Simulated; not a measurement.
# Charge state 0 of Si_O in CaO (Fm-3m), part 2 of 2

Aim: the structure, spin and electronic states of Si_O in CaO (Fm-3m) with charge 0. The model is a cell of 54 host atoms with 1 O taken out and 1 Si put in.

Plane-wave PAW DFT, r2SCAN and PBEsol; relaxation and single points of a defect supercell.

So far: The structure; Geometry, r2SCAN.

### 3. Levels and charges at this geometry

Level of this step: plane-wave PAW DFT, r2SCAN; single point of a neutral defect supercell on the structure relaxed with r2SCAN; PAW set soft_1.

Defect states can disperse in a cell of this size, so the energy is taken again at a 2×2×2 shifted mesh, on the relaxed structure. This run also reports how far each state near the gap is spread, and the spin density at the nuclei.

The sampling is now a 2×2×2 shifted mesh.

File q0_M2.point/input.yaml:

```yaml
crystal:
  checkpoint: "../q0_M2.relax.run"
  host: checkpoint
basis:
  ecutwfc: 500
  xc_grid: 2
hamiltonian:
  xc: r2scan
  pseudopotentials: { kind: paw, paw: { folder: soft_1 } }
kpoints:
  mp_grid: { grid: [2, 2, 2], shift: [0.5, 0.5, 0.5] }
magnetization:
  spin_polarized: true
  initial_magnetization: 2
  spin_locking: { lock_magnetization: hard }
scf:
  occupations: { method: fermi_dirac, width: 0.01 }
  max_iter: 80
output:
  forces: true
  eigenvalues: true
  charged_corrections:
    epsilon: 3.85
    static_epsilon: 16.67
    defect_position: [0.5, 0.5, 0.5]
  eigenstates: { localisation: true }
  populations: true
  efg: {}
  band_densities: [{ bands: [v1, v1] }, { bands: [c1, c1] }]
  write_density: true
  write_potential: true
  volumetric_format: npy
checkpoint:
  read: "../q0_M2.relax.run"
  write: "../q0_M2.point.run"
  compress: false
  write_wavefunctions: false
  write_every: 100000
```

Run with:

```sh
dft run input.yaml --threads 4 --pin off --max-ram 15073MiB --backend cpu --events-out ev --progress --plain --runs-dir out
```

Numbers of over 12 decimals in the logs are rounded to 6 here.

Output:

```text
[...]
crystal.checkpoint: the structure is that of <dir>, a `relax` run, at its step 10: its result, under r2scan at a charge of 0 e; 54 atoms read, 0 with a starting moment; crystal.structure_sha256 for this input is
[...]
Crystal: 54 atoms, lattice volume = 744.345 Å³
Basis set: ecut = 500 eV, 18883 PW (Γ), exchange–correlation on 150×150×150 points (8 copies of the dense FFT grid, shifted against one another)
Bands: 270, of which v1, the nominal top of the filled ones, is band 215 counted from 1 (214 counted from 0)
Symmetry: 1 space group operations
[...]
k-points: 4 of 8 (time reversal used)
[...]
Stability of the state it starts from, as read at its close in the collinear treatment: not read, because the mixer in use, unlike msr1, does not test its closes by its own steps (another_mixer); its run was given moments
Starting moments: Σ|m| = 2 μB on 54 of 54 sites; this step starts from the density that it was given
[...]
SCF iter   9: F=-64702.265649 eV  HF=-64702.265649 eV  |F-HF|=7.18e-9  |Δ(HF+E_count)|=   1.44e-8  Δρ=1.01e-6 (↑8.49e-7 ↓1.01e-6)  dr2=2.92e-8  dr2_τ=1.52e-10  dr2_m=5.99e-10  M=2.000 μB ∫|m|=2.138 μB  ethr=2.05e-11  ⟨swp⟩=7.0  Hψ=10368  notcnv=0
SCF 1 converged in 9 iterations: F = -64702.265649 eV  dr2 = 2.92e-8
[...]
this state was not tested for a lower state beside it, because the mixer in use, unlike msr1, does not test its closes by its own steps (another_mixer; see scf.mixing.algorithm and scf.lower_state_search)
SCF converged after 9 iterations
Magnetization: 2.0000 μB (216.0000 up, 214.0000 down)
Absolute magnetization: 2.1441 μB (∫|ρ↑−ρ↓|, with the PAW one-centre terms)
[...]
Per-site moments (μB) at R_I (Å): [(0.00135749, 0.967347), (0.000131725, 0.986784), (0.00109779, 0.977653), [... 51 left out ...]
Free energy (F): -64702.265649 eV
[...]
Internal energy: -64702.265649 eV  (E = F + TS)
E sigma→0 (E₀):  -64702.265649 eV
Fermi energy:    10.247705 (↑ 10.762975, ↓ 10.247705) eV
[...]
--- Forces (eV/Å), atoms counted from 1 ---
  atom   1  Ca    -0.00087081    -0.00067716    -0.00176146
  atom   2  O     -0.00056304     0.00020059    -0.00058423
  [... 13 atoms left out ...]
  atom  16  O     -0.00964124     0.01156326    -0.00012471
  [... 11 atoms left out ...]
  atom  28  Si     0.00087835     0.00136879     0.00018954
  atom  29  Ca     0.00916558     0.01186810    -0.00212203
  [... 2 atoms left out ...]
  atom  32  O     -0.00026582     0.01178082    -0.00945917
  atom  33  Ca     0.00924935    -0.00482412     0.00843286
  [... 1 atom left out ...]
  atom  35  Ca    -0.00259040    -0.00877025    -0.01009554
  [... 8 atoms left out ...]
  atom  44  O      0.00980252     0.00038363    -0.01157247
  atom  45  Ca     0.00127010     0.00990032     0.00814103
  [... 1 atom left out ...]
  atom  47  Ca    -0.00886753     0.00629950    -0.01133835
  [... 3 atoms left out ...]
  atom  51  Ca    -0.00897689    -0.01054616    -0.00141792
  [... 3 atoms left out ...]
  max |Σ_I F_I| component: 5.91e-2 eV/Å
--- PAW observables at the nuclei: V_zz in 10²¹ V/m², potentials from the cell's mean, atoms counted from 1 ---
  [... 30 lines on atoms farther from the defect left out ...]
  atom  16  O  V_zz =    +0.371223   η = 0.5716   by run symmetry: allowed
            electrostatic potential = -624.899585 V   contact ρ = 2155.278076 e/Å³   contact ρ_s (e/Å³): all electrons +0.129074, valence +0.168217
  [... 22 lines on atoms farther from the defect left out ...]
  atom  28  Si V_zz =   -13.637007   η = 0.0004   by run symmetry: allowed
[...]
atom  29  Ca V_zz =    -2.904040   η = 0.0254   by run symmetry: allowed
[...]
atom  32  O  V_zz =    +0.370306   η = 0.5685   by run symmetry: allowed
[...]
atom  33  Ca V_zz =    -2.877972   η = 0.0264   by run symmetry: allowed
[...]
atom  35  Ca V_zz =    -2.921353   η = 0.0256   by run symmetry: allowed
[...]
atom  44  O  V_zz =    +0.373474   η = 0.5774   by run symmetry: allowed
[...]
atom  45  Ca V_zz =    -2.916823   η = 0.0260   by run symmetry: allowed
[...]
atom  47  Ca V_zz =    -2.882591   η = 0.0258   by run symmetry: allowed
[...]
atom  51  Ca V_zz =    -2.910085   η = 0.0254   by run symmetry: allowed
[...]
--- Band table (eV; the first three rows and the last of 8) ---
[...]
[... further k-points left out ...]
--- Löwdin populations: 54 sites ---
  site symbol       q [e]    m [muB]
     0     Ca      8.3257     0.0006
     1      O      7.3663     0.0001
  [... 13 atoms left out ...]
    15      O      7.3555     0.0225
  [... 11 atoms left out ...]
    27     Si      5.4606     1.6355
    28     Ca      8.3260     0.0081
  [... 2 atoms left out ...]
    31      O      7.3555     0.0225
    32     Ca      8.3259     0.0082
  [... 1 atom left out ...]
    34     Ca      8.3260     0.0080
  [... 8 atoms left out ...]
    43      O      7.3555     0.0225
    44     Ca      8.3260     0.0080
  [... 1 atom left out ...]
    46     Ca      8.3260     0.0082
  [... 3 atoms left out ...]
    50     Ca      8.3260     0.0081
  [... 3 atoms left out ...]
  spilling = 0.018826 (of n_electrons = 430.000000)
--- Band densities, each state counted as filled ---
  window                                       electrons  max residual (eV)  cut levels
  bands: [v1, v1]                    1.000000 + 1.000000             3.8e-4           2
  bands: [c1, c1]                    1.000000 + 1.000000             4.0e-4           1
```

Elapsed: 3.8 min, on 4 threads of Arm Neoverse V2, shared host; peak memory 5.3 GiB; 14 min of CPU time.

The column dr2 measures how far the density is from self-consistency, as an energy; F and HF (Harris–Foulkes) agree once it is small.

Under r2SCAN at a 2×2×2 shifted mesh the largest force component on this structure is 0.01 eV/Å.

States next to the filling edge at the first k-point, on the run's own zero (eigenstates.tsv). The participation number counts the atoms that a state is spread over, of 54; bands count from 0.

| spin | band | energy (eV) | occupation | participation | largest share on | share |
| --- | --- | --- | --- | --- | --- | --- |
| down | 208 | 7.170 | 1.00 | 21.9 | O20 | 0.07 |
| down | 209 | 7.170 | 1.00 | 22.0 | O4 | 0.08 |
| down | 210 | 7.298 | 1.00 | 24.1 | O36 | 0.06 |
| down | 211 | 7.414 | 1.00 | 22.6 | O8 | 0.06 |
| down | 212 | 7.414 | 1.00 | 22.6 | O20 | 0.06 |
| down | 213 | 9.881 | 1.00 | 3.5 | Si28 | 0.52 |
| down | 214 | 10.761 | 0.00 | 3.6 | Si28 | 0.51 |
| down | 215 | 10.761 | 0.00 | 3.6 | Si28 | 0.51 |
| down | 216 | 12.169 | 0.00 | 45.7 | Ca35 | 0.03 |
| down | 217 | 12.169 | 0.00 | 45.7 | Ca33 | 0.03 |
| down | 218 | 12.270 | 0.00 | 45.1 | Ca29 | 0.03 |
| up | 210 | 7.285 | 1.00 | 23.2 | O36 | 0.06 |
| up | 211 | 7.393 | 1.00 | 21.4 | O8 | 0.07 |
| up | 212 | 7.393 | 1.00 | 21.4 | O20 | 0.07 |
| up | 213 | 8.929 | 1.00 | 3.7 | Si28 | 0.50 |
| up | 214 | 8.929 | 1.00 | 3.7 | Si28 | 0.50 |
| up | 215 | 9.621 | 1.00 | 3.4 | Si28 | 0.53 |
| up | 216 | 12.095 | 0.00 | 44.9 | Ca33 | 0.03 |
| up | 217 | 12.095 | 0.00 | 44.9 | Ca35 | 0.03 |
| up | 218 | 12.235 | 0.00 | 43.6 | Si28 | 0.04 |
| up | 219 | 12.538 | 0.00 | 44.2 | Ca35 | 0.03 |
| up | 220 | 12.539 | 0.00 | 44.2 | Ca33 | 0.03 |

Under r2SCAN at the first k-point of a 2×2×2 shifted mesh, the highest filled state is spin down, spread over 3 of 54 atoms, and the lowest empty one, 0.88 eV above it, is spin down, spread over 4 of 54 atoms.

Valence electrons by atom (Löwdin), nearest atoms first, with the excess over far atoms of the same element, which can also hold differences between inequivalent host sites (the log counts sites from 0):

| atom | distance from the centre (Å) | electrons | excess |
| --- | --- | --- | --- |
| Si28 | 0.01 | 5.461 | - |
| Ca51 | 2.61 | 8.326 | -0.007 |
| Ca33 | 2.62 | 8.326 | -0.007 |
| Ca35 | 2.62 | 8.326 | -0.007 |
| Ca47 | 2.62 | 8.326 | -0.007 |
| Ca45 | 2.62 | 8.326 | -0.007 |
| Ca29 | 2.62 | 8.326 | -0.007 |
| O32 | 3.42 | 7.356 | -0.013 |

The largest moments in the atoms' spheres: Si28 0.70, Ca47 0.03, Ca33 0.03, Ca29 0.03, Ca51 0.03, Ca45 0.03 μB.

Contact couplings A = (2/3) μ0 ge μB gN μN ρs / (2S h), for each element's most abundant magnetic isotope:

| atom | isotope | distance from the centre (Å) | contact spin density (e/Å³) | A (MHz) |
| --- | --- | --- | --- | --- |
| Ca47 | 43Ca | 2.62 | 0.559 | -12.5 |
| Ca33 | 43Ca | 2.62 | 0.559 | -12.5 |
| Ca29 | 43Ca | 2.62 | 0.553 | -12.3 |
| Ca51 | 43Ca | 2.61 | 0.552 | -12.3 |
| Ca45 | 43Ca | 2.62 | 0.549 | -12.2 |
| Ca35 | 43Ca | 2.62 | 0.549 | -12.2 |
| O44 | 17O | 3.42 | 0.129 | -5.8 |
| O32 | 17O | 3.42 | 0.129 | -5.8 |
| O12 | 17O | 3.42 | 0.129 | -5.8 |
| O16 | 17O | 3.42 | 0.129 | -5.8 |

Spin density in the ac plane at fractional y = 0.500, through the centre, with atoms of O and Si within 0.45 Å of it.

Values in e/Å³, 13 rows by 16 columns, each cell a mean:
```
0.00 0.00 0.00 0.00 0.00 0.00 0.00 0.00 0.00 0.00 0.00 0.00 0.00 0.00 0.00 0.00
0.00 0.01 0.02 0.00 0.00 0.00 0.00 0.00 0.01 0.00 0.00 0.00 0.00 0.00 0.00 0.00
0.00 0.00 0.01 0.03 0.00 0.00 0.00 0.00 0.01 0.00 0.00 0.00 0.00 0.00 0.00 0.00
0.00 0.00 0.00 0.00 0.00 0.01 0.02 0.01 0.00 0.00 0.00 0.00 0.00 0.00 0.00 0.00
0.00 0.00 0.00 0.00 0.01 0.06 0.10 0.06 0.01 0.00 0.00 0.00 0.00 0.00 0.00 0.00
0.00 0.00 0.00 0.00 0.01 0.05 0.14 0.11 0.02 0.00 0.00 0.00 0.00 0.00 0.00 0.00
0.00 0.00 0.01 0.01 0.00 0.01 0.03 0.03 0.03 0.06 0.03 0.00 0.00 0.01 0.00 0.00
0.00 0.00 0.00 0.00 0.00 0.00 0.00 0.00 0.08 0.16 0.09 0.02 0.00 0.00 0.00 0.00
0.00 0.00 0.00 0.00 0.00 0.00 0.00 0.00 0.03 0.07 0.06 0.02 0.00 0.00 0.00 0.00
0.00 0.00 0.00 0.00 0.00 0.00 0.00 0.00 0.00 0.01 0.01 0.00 0.00 0.00 0.00 0.00
0.00 0.00 0.00 0.00 0.00 0.00 0.00 0.00 0.01 0.00 0.00 0.00 0.02 0.03 0.00 0.00
0.00 0.00 0.00 0.00 0.00 0.00 0.00 0.00 0.00 0.00 0.00 0.00 0.00 0.01 0.01 0.00
0.00 0.00 0.00 0.00 0.00 0.00 0.00 0.00 0.00 0.00 0.00 0.00 0.00 0.00 0.00 0.00
```
Columns run along a (10.2 Å), rows up along c (10.2 Å). Atoms in or near the plane, at fractional coordinates: O at (0.17, 0.17), O at (0.16, 0.50), O at (0.16, 0.84), O at (0.50, 0.16), Si at (0.50, 0.50), O at (0.50, 0.84), O at (0.84, 0.16), O at (0.84, 0.50), O at (0.83, 0.83).

Electrostatic potential energy in the ac plane at fractional y = 0.500, through the centre, with atoms of O and Si within 0.45 Å of it. With pseudopotentials it is smooth inside the atoms' cores, unlike the true potential.

Ten even steps from '_' (-28 eV) to '@' (13 eV), each cell a mean:
```
@@@@@@@@@@@@@@@@@@@@@@@@@@@@@@@@@@@@@@@@@@@@@@@@@@@@@@@@@@
@@@@@@%%%%@@@@@@@@@@@@@@@@%%%%@@@@@@@@@@@@@@@@%%@@@@@@@@@@
@@@@%%--..==%%@@@@@@@@@@**....++@@@@@@@@@@@@++::--##@@@@@@
@@@@%%::____==@@@@@@@@@@%%..____++@@@@@@@@@@++____..##@@@@
@@@@@@##::__::%%@@@@@@@@@@**::__--@@@@@@@@@@%%==____++@@@@
@@@@@@@@%%****@@@@@@@@@@@@@@%%####@@@@@@@@@@@@@@##++##@@@@
@@@@@@@@@@@@@@@@@@@@@@@@@@@@@@@@@@@@@@@@@@@@@@@@@@@@@@@@@@
@@@@@@@@@@@@@@@@@@@@@@@@@@@@@@@@@@@@@@@@@@@@@@@@@@@@@@@@@@
@@@@@@@@@@@@@@@@@@@@@@@@%%%%@@@@@@@@@@@@@@@@@@@@@@@@@@@@@@
@@@@@@%%@@@@@@@@@@@@@@%%**++**%%@@@@@@@@@@@@@@%%@@@@@@@@@@
@@@@##::::++@@@@@@@@@@##::....--##@@@@@@@@@@**::--##@@@@@@
@@@@%%::____++@@@@@@@@%%--::**--::##@@@@@@@@**..__..**@@@@
@@@@@@**..__::%%@@@@@@@@##::----..++%%@@@@@@@@++____==@@@@
@@@@@@@@%%++**@@@@@@@@@@@@##==::::**%%@@@@@@@@@@##++##@@@@
@@@@@@@@@@@@@@@@@@@@@@@@@@@@@@%%##%%%%@@@@@@@@@@@@@@@@@@@@
@@@@@@@@@@@@@@@@@@@@@@@@@@@@@@@@@@@@@@@@@@@@@@@@@@@@@@@@@@
@@@@@@@@@@@@@@@@@@@@@@@@@@@@@@@@@@@@@@@@@@@@@@@@@@@@@@@@@@
@@@@@@@@@@@@@@@@@@@@@@@@@@@@@@@@@@@@@@@@@@@@@@@@@@@@@@@@@@
@@@@%%--::++%%@@@@@@@@@@##--==##@@@@@@@@@@@@**::--##@@@@@@
@@@@@@--____--@@@@@@@@@@##..__..**@@@@@@@@@@++____..##@@@@
@@@@@@##::__..##@@@@@@@@@@==____--@@@@@@@@@@%%==____==@@@@
@@@@@@@@%%****%%@@@@@@@@@@@@**==++@@@@@@@@@@@@@@**==##@@@@
@@@@@@@@@@@@@@@@@@@@@@@@@@@@@@@@@@@@@@@@@@@@@@@@@@@@@@@@@@
@@@@@@@@@@@@@@@@@@@@@@@@@@@@@@@@@@@@@@@@@@@@@@@@@@@@@@@@@@
```
Columns run along a (10.2 Å; values clipped at the 3rd and 97th percentile), rows up along c (10.2 Å). Atoms in or near the plane, at fractional coordinates: O at (0.17, 0.17), O at (0.16, 0.50), O at (0.16, 0.84), O at (0.50, 0.16), Si at (0.50, 0.50), O at (0.50, 0.84), O at (0.84, 0.16), O at (0.84, 0.50), O at (0.83, 0.83).

Valence density in the ac plane at fractional y = 0.500, through the centre, with atoms of O and Si within 0.45 Å of it. It is the smooth field of the valence electrons, not physical close to the nuclei.

Ten steps, logarithmic in the rise over the least value, from '0' (0.1 e/Å³) to '9' (7.1 e/Å³), each cell a mean:
```
01221000000122110000112110000
12455320001345531000134542000
13578752001368874200246875310
02589974100258997310137998520
01358985200136897420025798641
00125665210013565420002466531
00001233100000123210000123321
00000000000111110000000000110
01221000011222221000012210000
12454310012333332100134542100
13578641012333343210136886310
02589974112333223321136898631
01368985211233323331014799742
00135664210123433332001366642
00002333100012333321000123321
00000011000001122211000000110
01221000000111100000111110000
12454310001244321000134442000
02578752001357763100146875310
02479974101368996310136998520
01358985300147997420024799741
00125665310014676420002467642
00001333210001234320000123321
00000011000000011100000001110
```
Columns run along a (10.2 Å), rows up along c (10.2 Å). Atoms in or near the plane, at fractional coordinates: O at (0.17, 0.17), O at (0.16, 0.50), O at (0.16, 0.84), O at (0.50, 0.16), Si at (0.50, 0.50), O at (0.50, 0.84), O at (0.84, 0.16), O at (0.84, 0.50), O at (0.83, 0.83).

### 4. Single point on the relaxed structure, PBEsol

PBEsol on the same structure is run to see how far the result rests on the functional, though not on the errors that semilocal functionals share; the sampling changes too, to one point at (¼, ¼, ¼), so differences hold both changes.

The sampling is now one point at (¼, ¼, ¼).

File q0_M2.pbesol/input.yaml:

```yaml
crystal:
  checkpoint: "../q0_M2.relax.run"
  host: checkpoint
basis:
  ecutwfc: 420
  xc_grid: 2
hamiltonian:
  xc: pbesol
  pseudopotentials: { kind: paw, paw: { folder: soft_1 }, xc_functional: pbe }
kpoints:
  mp_grid: { grid: [1, 1, 1], shift: [0.25, 0.25, 0.25] }
magnetization:
  spin_polarized: true
  initial_magnetization: 2
  spin_locking: { lock_magnetization: hard }
scf:
  occupations: { method: fermi_dirac, width: 0.01 }
  max_iter: 80
output:
  forces: true
  eigenvalues: true
  charged_corrections:
    epsilon: 3.85
    static_epsilon: 16.67
    defect_position: [0.5, 0.5, 0.5]
checkpoint:
  write: "../q0_M2.pbesol.run"
  compress: false
  write_wavefunctions: false
  write_every: 100000
```

Output:

```text
[...]
Crystal: 54 atoms, lattice volume = 744.345 Å³
Basis set: ecut = 420 eV, 14361 PW (Γ), exchange–correlation on 144×144×144 points (8 copies of the dense FFT grid, shifted against one another)
Bands: 270, of which v1, the nominal top of the filled ones, is band 215 counted from 1 (214 counted from 0)
Symmetry: 1 space group operations
[...]
k-points: 1
[...]
Starting moments: Σ|m| = 2 μB on 1 of 54 sites
[...]
SCF iter   1: F=—  HF=-63744.182063 eV  |F-HF|=—  |Δ(HF+E_count)|=         —  Δρ=6.27e-2 (↑5.83e-2 ↓6.27e-2)  dr2=1.14e2  dr2_m=1.79e-1  M=2.000 μB ∫|m|=2.025 μB  β_m=0.30  ethr=3.10e-3  ⟨swp⟩=9.5  Hψ=2696  notcnv=0  defer=52
[...]
Fermi energy:    10.150639 (↑ 10.644634, ↓ 10.150639) eV
[...]
--- Forces (eV/Å), atoms counted from 1 ---
  atom   1  Ca    -0.00140710    -0.00023630    -0.00291065
  atom   2  O     -0.00291742    -0.00342984    -0.00203249
  [... 13 atoms left out ...]
  atom  16  O      0.01195985    -0.00994735     0.00123214
  [... 11 atoms left out ...]
  atom  28  Si     0.00089546     0.00115996     0.00033389
  atom  29  Ca     0.00005080     0.00179724     0.00522487
  [... 2 atoms left out ...]
  atom  32  O      0.00038935    -0.00978702     0.01268289
  atom  33  Ca    -0.00042261     0.00124233    -0.00122423
  [... 1 atom left out ...]
  atom  35  Ca    -0.00947620     0.00078208    -0.00094684
  [... 8 atoms left out ...]
  atom  44  O     -0.01084385    -0.00018564     0.01074196
  atom  45  Ca     0.00890015     0.00037839    -0.00071180
  [... 1 atom left out ...]
  atom  47  Ca     0.00077606     0.00004653    -0.00123318
  [... 3 atoms left out ...]
  atom  51  Ca     0.00017624    -0.00043356    -0.00709739
  [... 3 atoms left out ...]
  max |Σ_I F_I| component: 5.34e-7 eV/Å
--- Band table (eV) ---
[...]
[key lines of the parts left out:]
SCF converged after 11 iterations
Magnetization: 2.0000 μB (216.0000 up, 214.0000 down)
Free energy (F): -63721.166406 eV
```

Wall time 37 s (4 threads); peak memory 2.2 GiB; 2.4 min of CPU time.

Under PBEsol at one point at (¼, ¼, ¼) the largest force component on this structure is 0.03 eV/Å. Filled and empty levels lie 0.36 eV apart, against 0.87 eV under r2SCAN at the same k-points.

The largest moments in the atoms' spheres: Si28 0.67, O32 0.03, O44 0.03, O16 0.03, O12 0.03, O40 0.03 μB.

From the caveats of place-levels on the r2SCAN run of this state at a 2×2×2 shifted mesh, each cut to its opening words:

- charge 0 (2 μB): its alignment with the host at atomic sites is doubtful: the cell is too small to show whether the defect's potential has decayed: take a larger one
- charge 0 (2 μB): flagged: stability check not made

### 5. Results

```json
{
  "charge": "0",
  "total moment": "2.00 μB, locked in the input",
  "energy gained in the first finished relaxation of this state as set up": "3.28 eV, from the randomly displaced start",
  "largest displacement from the ideal sites (r2SCAN)": "0.22 Å",
  "neighbours of Si28 (r2SCAN)": "Ca 2.62, Ca 2.62, Ca 2.62, Ca 2.62, Ca 2.62, Ca 2.62 Å",
  "move of Si28 off its site": "0.00 Å",
  "highest filled state at the first k-point": "spin down, spread over 3 of 54 atoms",
  "lowest empty state at the first k-point": "0.88 eV above it, spin down, spread over 4 of 54 atoms",
  "largest contact hyperfine coupling": "-12.5 MHz (43Ca, Ca47)"
}
```

At charge 0 the cell relaxes by 3.28 eV from its start (a figure that depends in part on that start) in its first finished relaxation; after the last one (r2SCAN) atoms stand up to 0.22 Å from the ideal sites; at the first k-point the highest filled state is spread over 3 of 54 atoms and the lowest empty one lies 0.88 eV above it. place-levels (r2SCAN) holds charge 0 at 2 μB (lowest) and 0 μB (0.77 eV over the lowest), and puts (0/−1) at 2.94 eV above the valence top, with a gap of 4.20 eV. The energy fell by 3.280 eV from the randomly displaced start; against the sites as typed, Ca35 ends farthest off, by 0.22 Å, once the mean shift is taken out. What this leaves open: r2SCAN makes the gap too small and tends to spread out bound carriers.

[Logs are printed without paths, hosts, clocks, repeated set-up lines and the standing remarks that a program may print on its own settings, such as how far it seeks lower states.]

[Hosts, paths, dates, database ids (printed as entryN), source tags and the programs' standing remarks are cut or masked in the printed files.]

[A defect's name tells the site on which it was built; relaxed atoms can leave that site.]

[For some hosts the program warned that the k-mesh of the response run may be too coarse for force constants and the static dielectric constant; such warnings are not shown here.]
